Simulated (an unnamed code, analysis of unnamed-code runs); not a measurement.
# A defect in a sheet: Rh_Cl (site 2) in monolayer RhCl3

We look for the structure, spin, formation energy and gap states of neutral Rh_Cl (site 2) in monolayer RhCl3. Model: a cell of 32 host atoms with 1 Cl taken out and 1 Rh put in.

Method: plane-wave PAW DFT, PBEsol and HSE06; supercells relaxed in a periodic cell with vacuum, the primitive cell and the final single points with the Coulomb interaction cut along the normal, in the unnamed code.

## (1) The structure

The cell holds 32 atoms: 9 Rh and 23 Cl. Cell: a = 11.917 Å, b = 11.917 Å, c = 32.000 Å, α = 90.0°, β = 90.0°, γ = 120.0°. It derives from RhCl3 (RhCl3 monolayer (from C2/m)), repeated 2×2×1. Vacuum lies along c. Nearest the centre at fractional (0.673, 0.498, 0.460): Rh24 at 0.00 Å, Rh18 at 2.33 Å, Rh25 at 2.33 Å, Cl20 at 3.13 Å, Cl19 at 3.33 Å, Cl29 at 3.33 Å, Cl22 at 3.35 Å, Cl31 at 3.35 Å.

Structure file:

```xyz
32
Lattice="11.9167 -0.0025 0.0000 -5.9556 10.3218 0.0000 0.0000 0.0000 32.0000" Properties=species:S:1:pos:R:3
Rh    4.0128    0.0697   16.0000
Rh   -1.9444    3.5110   16.0000
Cl   -2.9912    5.1376   17.2920
Cl   -0.0129    3.6057   17.2929
Cl    3.1299    1.7902   17.2929
Cl    2.0819    3.6039   14.7080
Cl    4.8969    1.7892   14.7071
Cl   -0.8965    5.1358   14.7071
Rh    1.0350    5.2306   16.0000
Rh   -4.9222    8.6719   16.0000
Cl   -5.9691   10.2985   17.2920
Cl   -2.9907    8.7666   17.2929
Cl    0.1521    6.9511   17.2929
Cl   -0.8959    8.7648   14.7080
Cl    1.9190    6.9501   14.7071
Cl   -3.8743   10.2967   14.7071
Rh    9.9712    0.0684   16.0000
Rh    4.0140    3.5097   16.0000
Cl    2.9671    5.1364   17.2920
Cl    5.9455    3.6045   17.2929
Cl    9.0883    1.7889   17.2929
Cl    8.0402    3.6027   14.7080
Cl   10.8552    1.7879   14.7071
Rh    5.0619    5.1345   14.7071
Rh    6.9934    5.2293   16.0000
Rh    1.0362    8.6706   16.0000
Cl   -0.0107   10.2972   17.2920
Cl    2.9677    8.7653   17.2929
Cl    6.1105    6.9498   17.2929
Cl    5.0624    8.7635   14.7080
Cl    7.8774    6.9488   14.7071
Cl    2.0841   10.2954   14.7071
```

The cell's shortest repeat is 11.9 Å.

## (2) The perfect sheet

One layer is cut from the bulk crystal and relaxed, atoms and in-plane cell, with the Coulomb interaction cut along the normal so that the layer doesn't feel its images.

cell/input.yaml reads:

```yaml
crystal:
  lattice:
    - [5.947531, 0.0, 0.0]
    - [-2.971296, 5.152138, 0.0]
    - [0.0, 0.0, 26.49423]
  atoms:
    - { symbol: Rh, position: [0.6799902, 0.0139902, 0.5] }
    - { symbol: Rh, position: [0.0139902, 0.6799902, 0.5] }
    - { symbol: Cl, position: [0.0, 1.0, 0.5470712] }
    - { symbol: Cl, position: [0.349, 0.699, 0.5470712] }
    - { symbol: Cl, position: [0.699, 0.349, 0.5470712] }
    - { symbol: Cl, position: [0.6939803, 0.6939803, 0.4529288] }
    - { symbol: Cl, position: [0.9949803, 0.3449803, 0.4529288] }
    - { symbol: Cl, position: [0.3449803, 0.9949803, 0.4529288] }
  periodic: [true, true, false]
basis:
  ecutwfc: 420
  xc_grid: 2
hamiltonian:
  xc: pbesol
kpoints:
  mp_grid: { grid: [7, 7, 1] }
scf:
  occupations: { method: fermi_dirac, width: 0.02 }
  max_iter: 60
relax:
  f_tol: 0.005
  max_steps: 60
  cell: {}
output:
  forces: true
checkpoint:
  write: "../cell.run"
  compress: false
  write_wavefunctions: false
  write_every: 100000
```

On the command line:

```console
> dft run input.yaml --threads 4 --pin off --max-ram 10362MiB --backend cpu --events-out ev --progress --plain --runs-dir out
```

Numbers of over 12 decimals in the logs are rounded to 6 here.

Log:

```text
[... repeated set-up lines and file paths are left out, and long positions are rounded to six places ...]
Warning: crystal.periodic: the lattice vector that does not repeat stood 0.000° off the slab's normal, 26.494 Å along it as the deck builds it. [...]
crystal.periodic: the lattice vector that does not repeat stood 0.000° off the slab's normal, 26.494 Å along it as the deck builds it. [...]
Engine: dft, aarch64-unknown-linux-gnu
Pseudopotentials: kind: paw
Pseudopotential: Rh, paw, valence charge 17, recommended cutoff 420 eV (normal), Rh.paw
Pseudopotential: Cl, paw, valence charge 7, recommended cutoff 420 eV (normal), Cl.paw
Functional definition: PBEsol
  exchange = pbesol_x
  correlation = pbesol_c
Crystal: 8 atoms, lattice volume = 882.150 Å³
Basis set: ecut = 420 eV, 17177 PW (Γ), exchange–correlation on 80×80×400 points (8 copies of the dense FFT grid, shifted against one another)
Bands: 46, of which v1, the nominal top of the filled ones, is band 38 counted from 1 (37 counted from 0)
Symmetry: 4 space group operations
Space group: C2/m (ITA 12), of the structure as read, at distance tolerance 9.6e-5 Å
k-points: 16 of 49
Non-local potential: Rh, projectors of the file, l = 0: 3, l = 1: 2, l = 2: 2, l = 3: 1
Non-local potential: Cl, projectors of the file, l = 0: 2, l = 1: 2, l = 2: 2
PAW form: soft (Blöchl's): semilocal exchange-correlation on the pseudo side does not see the compensation charge
PAW frozen core: Rh, regenerated for the run's functional, and the local potential with it (the file was generated under x = pbe(κ = 0.804, μ = 0.219515), c = pbe(β = 0.066725))
PAW frozen core: Cl, regenerated for the run's functional, and the local potential with it (the file was generated under x = pbe(κ = 0.804, μ = 0.219515), c = pbe(β = 0.066725))
PAW one-centre angular grid: Rh, 590 points (default); XC on 64 Gauss nodes
PAW one-centre angular grid: Cl, 110 points (default); XC on 64 Gauss nodes
Initial density: superposition of atomic densities (neutral atoms: chi_scale 0, normalization atom), corrected by the library's trained network
Initial wavefunctions: pseudopotential atomic-orbital guess
Functional: x = pbesol(κ = 0.804, μ = 0.123457), c = pbesol(β = 0.046)
SCF iter   1: F=—  HF=-19047.530370 eV  |F-HF|=—  |Δ(HF+E_count)|=         —  Δρ=2.55e-3  dr2=9.26e-2  ethr=1.77e-3  ⟨swp⟩=21.8  Hψ=5588  notcnv=0
preconditioner: auto → Resta (q_TF=auto, 1.813 Å⁻¹)  ε∞=2.0  [insulator: Δε(μ)=1.802 eV  Ē_g=9.883 eV  σ=0.020 eV  W_gap=1.00  n_scr=94 (ndim 8)  ℏωp=9.7 eV  f_vac=0.786  D(μ)=0.00/eV (n_scr^D=0)  ε∞_Penn≈2.0  vacuum switching on, ρ_ref=7.1e-3 e/Å³]
[...]
relax step   5: F+E_penalty+E_count = -19047.57638039 eV  Δ(F+E_penalty+E_count) = -8.664e-5 eV  max|allowed force component| = 3.339e-3 eV/Å  Δτ_max = 0.0000 Å  P = +0.014 N/m  Ω = 885.148 Å³  fix = [c, alpha, beta]  reactions: c +0.000 N/m; alpha +0.000, beta +0.000 N/m/rad  stress off target by 1.69e-2 N/m on what of the cell is left free  SCF on the basis re-selected at this cell (its energy is not comparable with the rows above)  (6 SCF iters)
basis re-selected at this cell: Δ(F+E_penalty+E_count) = -8.664e-5 eV, ΔP = -0.000 N/m vs the last step (what re-selecting the basis moved, of the pressure what is left beyond the Pulay correction that the steps carried, after the strain that the cell walked [...]
SCF converged after 6 iterations
Free energy (F): -19047.576380 eV
Harris-Foulkes:  -19047.576380 eV  (|F-HF|=9.51e-9)
Internal energy: -19047.576380 eV  (E = F + TS)
E sigma→0 (E₀):  -19047.576380 eV
Fermi energy:    -5.618252 eV
--- Per-component energies (eV) ---
  E_band       = -1676.422496
  E_kinetic    = 2109.957529
  E_local      = -108336.110559  (includes V_loc(G=0)·N_el)
  E_nonlocal   = 888.409706
  E_hartree    = 52733.985311
  E_xc         = -1072.824465
  E_vxc        = -1278.556546  (∫ρ·V_xc dr)
  E_paw        = -10899.027535  (= ΣΔE_a)
  E_vpaw       = -528.097137  (= ΣTr[D̂ρ^β])
  E_aug_tail   = 0.002139  (compensation charges beyond the density's cutoff)
  E_ewald      = 45527.008502
  E_core_change = 1.022992  (= ΣΔE_core)
  E_smearing   = -0.000000  (= −TS)
  E_closure    = 0.000000  (closes the sum)
  Σ components = -19047.576380   (vs F -19047.576380, Δ=0.00e0)
--- Forces (eV/Å), atoms counted from 1 ---
  atom   1  Rh     0.00177056    -0.00102280     0.00000000
  atom   2  Rh    -0.00177056     0.00102280     0.00000000
  atom   3  Cl    -0.00067144    -0.00116233     0.00333885
  atom   4  Cl    -0.00066058    -0.00230754     0.00229865
  atom   5  Cl    -0.00166893    -0.00172505     0.00229865
  atom   6  Cl     0.00067144     0.00116233    -0.00333885
  atom   7  Cl     0.00166893     0.00172505    -0.00229865
  atom   8  Cl     0.00066058     0.00230754    -0.00229865
  max |Σ_I F_I| component: 0.00e0 eV/Å
--- 2D stress c σ (N/m, compression-positive) ---
        0.012989       0.002282       0.000000
        0.002282       0.015621      -0.000000
        0.000000      -0.000000       0.000000
  P = ½ c Tr σ = 0.0143 N/m
--- Relaxed structure (4 steps of the walk, 4 accepted, 1 SCFs on fresh bases) ---
  F+E_penalty+E_count = -19047.57638039 eV   max|allowed force component| = 3.339e-3 eV/Å   (the final SCF, on the basis selected at the relaxed cell)
  cell:  # Å, volume = 885.1477 Å³
    - [5.958361, -0.00127259, 0]
    - [-2.977809, 5.160884, 0]
    - [0, 0, 28.788461]
  atoms:
    - { symbol: Rh, position: [0.680309, 0.013671, 0.460154] }
    - { symbol: Rh, position: [0.013671, 0.680309, 0.460154] }
    - { symbol: Cl, position: [-0.004508, 0.995492, 0.505032] }
    - { symbol: Cl, position: [0.347055, 0.698751, 0.505066] }
    - { symbol: Cl, position: [0.698751, 0.347055, 0.505066] }
    - { symbol: Cl, position: [0.698488, 0.698488, 0.415275] }
    - { symbol: Cl, position: [0.995229, 0.346926, 0.415242] }
    - { symbol: Cl, position: [0.346926, 0.995229, 0.415242] }
```

The job ended after 59 s (4 threads of Arm Neoverse V1, shared host; peak memory 1.6 GiB).

The in-plane vectors went from 5.948 and 5.948 Å, as in the bulk, to 5.958 and 5.958 Å; the layer is 2.59 Å thick between its outer atoms.

## (3) Does the sheet stay flat and symmetric?

The defect-free supercell is relaxed from atoms displaced by 0.08 Å at random. A buckling or a charge-density wave of the sheet itself would otherwise be counted to the defect.

pristine.relax/input.yaml reads:

```yaml
crystal:
  lattice:
    - [11.916721369, -0.0025451851, 0.0]
    - [-5.955617496, 10.3217670437, 0.0]
    - [0.0, 0.0, 15.0]
  atoms:
    - { symbol: Rh, position: [0.3401546599, 0.0068355026, 0.5] }
    - { symbol: Rh, position: [0.0068355026, 0.3401546599, 0.5] }
    - { symbol: Cl, position: [-0.0022537949, 0.4977462051, 0.5861326391] }
    - { symbol: Cl, position: [0.1735273136, 0.3493754836, 0.5861963671] }
[... 22 atom lines left out ...]
    - { symbol: Cl, position: [0.4977462051, 0.9977462051, 0.5861326391] }
    - { symbol: Cl, position: [0.6735273136, 0.8493754836, 0.5861963671] }
    - { symbol: Cl, position: [0.8493754836, 0.6735273136, 0.5861963671] }
    - { symbol: Cl, position: [0.8492439574, 0.8492439574, 0.4138673609] }
    - { symbol: Cl, position: [0.9976146789, 0.6734628489, 0.4138036329] }
    - { symbol: Cl, position: [0.6734628489, 0.9976146789, 0.4138036329] }
basis:
  ecutwfc: 420
  xc_grid: 2
hamiltonian:
  xc: pbesol
kpoints:
  mp_grid: { grid: [1, 1, 1] }
scf:
  occupations: { method: fermi_dirac, width: 0.01 }
  max_iter: 60
output:
  forces: true
relax:
  f_tol: 0.015
  max_steps: 100
  random_displacement: { amplitude: 0.08, seed: 9949 }
```

Log:

```text
[...]
Crystal: 32 atoms, lattice volume = 1844.797 Å³
Basis set: ecut = 420 eV, 36027 PW (Γ), exchange–correlation on 160×160×216 points (8 copies of the dense FFT grid, shifted against one another)
Bands: 184, of which v1, the nominal top of the filled ones, is band 152 counted from 1 (151 counted from 0)
Symmetry: 1 space group operations
k-points: 1
[...]
SCF iter   1: F=—  HF=-76189.154738 eV  |F-HF|=—  |Δ(HF+E_count)|=         —  Δρ=3.67e-3  dr2=3.93e-1  ethr=1.77e-3  ⟨swp⟩=8.0  Hψ=860  notcnv=0  defer=2
[...]
SCF iter   9: F=-76189.085201 eV  HF=-76189.085201 eV  |F-HF|=3.38e-7  |Δ(HF+E_count)|=   1.88e-6  Δρ=4.97e-6  dr2=4.05e-7  ethr=1.85e-9  ⟨swp⟩=4.0  Hψ=587  notcnv=0
SCF 1 converged in 9 iterations: F = -76189.085201 eV  dr2 = 4.05e-7
[...]
- { symbol: Cl, position: [-0.001740, 0.499614, 0.585992] }
    - { symbol: Cl, position: [0.174141, 0.351118, 0.585923] }
    - { symbol: Cl, position: [0.349647, 0.175280, 0.585879] }
    - { symbol: Cl, position: [0.349778, 0.351073, 0.413499] }
    - { symbol: Cl, position: [0.498348, 0.175321, 0.413601] }
    - { symbol: Cl, position: [0.173957, 0.499603, 0.413564] }
    - { symbol: Rh, position: [0.340713, 0.508700, 0.499679] }
    - { symbol: Rh, position: [0.007343, 0.841944, 0.499621] }
    - { symbol: Cl, position: [-0.001568, 0.999594, 0.585841] }
    - { symbol: Cl, position: [0.173958, 0.850910, 0.585802] }
[...]
- { symbol: Rh, position: [0.840767, 0.008697, 0.499764] }
    - { symbol: Rh, position: [0.507327, 0.341978, 0.499742] }
[...]
- { symbol: Rh, position: [0.840633, 0.508617, 0.499769] }
    - { symbol: Rh, position: [0.507406, 0.842026, 0.499748] }
[...]
- { symbol: Cl, position: [0.849684, 0.675381, 0.585832] }
    - { symbol: Cl, position: [0.849775, 0.851146, 0.413468] }
    - { symbol: Cl, position: [0.998180, 0.675185, 0.413485] }
    - { symbol: Cl, position: [0.674093, 0.999761, 0.413653] }
[key lines of the parts left out:]
SCF converged after 8 iterations
Free energy (F): -76190.314661 eV
Fermi energy:    -1.079329 eV
```

Run time: 32 s. Hardware: 4 threads; peak memory 1.5 GiB; 2.1 min of CPU time.

At the zone centre alone the symmetric supercell lies within 1 meV an atom of the primitive cell's dense mesh.

It returns to the energy of the symmetric cell, so the symmetric sheet is kept as the host.

## (4) Band edges against the vacuum level

With the interaction cut along the normal, the potential far from the sheet is the zero of energy, so band edges and defect states of different cells share one scale, as long as a cell has no dipole along the normal.

host/input.yaml reads:

```yaml
crystal:
  lattice:
    - [5.9583606845, -0.0012725926, 0.0]
    - [-2.977808748, 5.1608835219, 0.0]
    - [0.0, 0.0, 32.0]
  atoms:
    - { symbol: Rh, position: [0.6803093198, 0.0136710052, 0.5] }
    - { symbol: Rh, position: [0.0136710052, 0.6803093198, 0.5] }
    - { symbol: Cl, position: [-0.0045075897, 0.9954924103, 0.5403746746] }
    - { symbol: Cl, position: [0.3470546272, 0.6987509673, 0.5404045471] }
    - { symbol: Cl, position: [0.6987509673, 0.3470546272, 0.5404045471] }
    - { symbol: Cl, position: [0.6984879147, 0.6984879147, 0.4596253254] }
    - { symbol: Cl, position: [0.9952293577, 0.3469256978, 0.4595954529] }
    - { symbol: Cl, position: [0.3469256978, 0.9952293577, 0.4595954529] }
  periodic: [true, true, false]
basis:
  ecutwfc: 420
  xc_grid: 2
hamiltonian:
  xc: pbesol
kpoints:
  mp_grid: { grid: [2, 2, 1] }
  band_path: { path: [VBM, CBM], npoints: 1 }
scf:
  occupations: { method: fixed }
  max_iter: 60
output:
  forces: true
  eigenvalues: true
  write_potential: true
  volumetric_format: npy
```

Log:

```text
[...]
Crystal: 8 atoms, lattice volume = 983.892 Å³
Basis set: ecut = 420 eV, 19115 PW (Γ), exchange–correlation on 80×80×432 points (8 copies of the dense FFT grid, shifted against one another)
Bands: 46, of which v1, the nominal top of the filled ones, is band 38 counted from 1 (37 counted from 0)
Symmetry: 4 space group operations
[...]
k-points: 3 of 4
[...]
SCF iter   1: F=—  HF=-19047.598041 eV  |F-HF|=—  |Δ(HF+E_count)|=         —  Δρ=2.48e-3  dr2=1.01e-1  ethr=1.77e-3  ⟨swp⟩=6.3  Hψ=666  notcnv=0  defer=16
[...]
SCF iter   9: F=-19047.578632 eV  HF=-19047.578632 eV  |F-HF|=2.01e-9  |Δ(HF+E_count)|=   1.01e-7  Δρ=7.83e-7  dr2=5.79e-9  ethr=2.87e-11  ⟨swp⟩=42.3  Hψ=1276  notcnv=0
the search or the solves at the SCF's close may have found levels that the self-consistency loop had missed (the run counts none). By its estimate they hold under 1e-12 electrons; where the run keeps them, the occupations were computed again with them
SCF 1 converged in 9 iterations: F = -19047.578632 eV  dr2 = 5.79e-9
[...]
NSCF: frozen V_eff on 13 k-points
[...]
SCF converged after 9 iterations
an eigenvalue changed by more than its tolerance at an iteration that met the thresholds in force, so the SCF went on 1 time: the last check found none over its tolerance
Free energy (F): -19047.578632 eV
[...]
Internal energy: -19047.578632 eV  (E = F + TS)
E sigma→0 (E₀):  -19047.578632 eV
Fermi energy:    -6.476413 eV
[...]
--- Forces (eV/Å), atoms counted from 1 ---
  atom   1  Rh     0.00178126    -0.00102898     0.00000000
  atom   2  Rh    -0.00178126     0.00102898    -0.00000000
  atom   3  Cl     0.00374621     0.00648504     0.00752260
  atom   4  Cl     0.00374754    -0.00992026     0.00645784
  atom   5  Cl    -0.01046579    -0.00170965     0.00645784
  atom   6  Cl    -0.00374621    -0.00648504    -0.00752260
  atom   7  Cl     0.01046579     0.00170965    -0.00645784
  atom   8  Cl    -0.00374754     0.00992026    -0.00645784
  max |Σ_I F_I| component: 0.00e0 eV/Å
--- Band table (eV) ---
[...]
[... further k-points left out ...]
  ° read free of the cell's end (the report's vacuum.weakly_bound_levels)
```

Run time: 27 s. Hardware: 4 threads; peak memory 1.3 GiB.

The band edges were searched for over the zone, on the density of this mesh. The valence top lies 6.48 eV and the conduction bottom 4.73 eV below the vacuum level: a gap of 1.75 eV.

[end of part 1 of 3]

[Logs are printed without paths, hosts, clocks, repeated set-up lines and the standing remarks that a program may print on its own settings, such as how far it seeks lower states.]

[Hosts, paths, dates, database ids (printed as entryN), source tags and the programs' standing remarks are cut or masked in the printed files.]

[Maps of the electrostatic potential energy from the unnamed code leave out the sawtooth potential of an applied field or a dipole correction, so their vacuum need not be flat.]
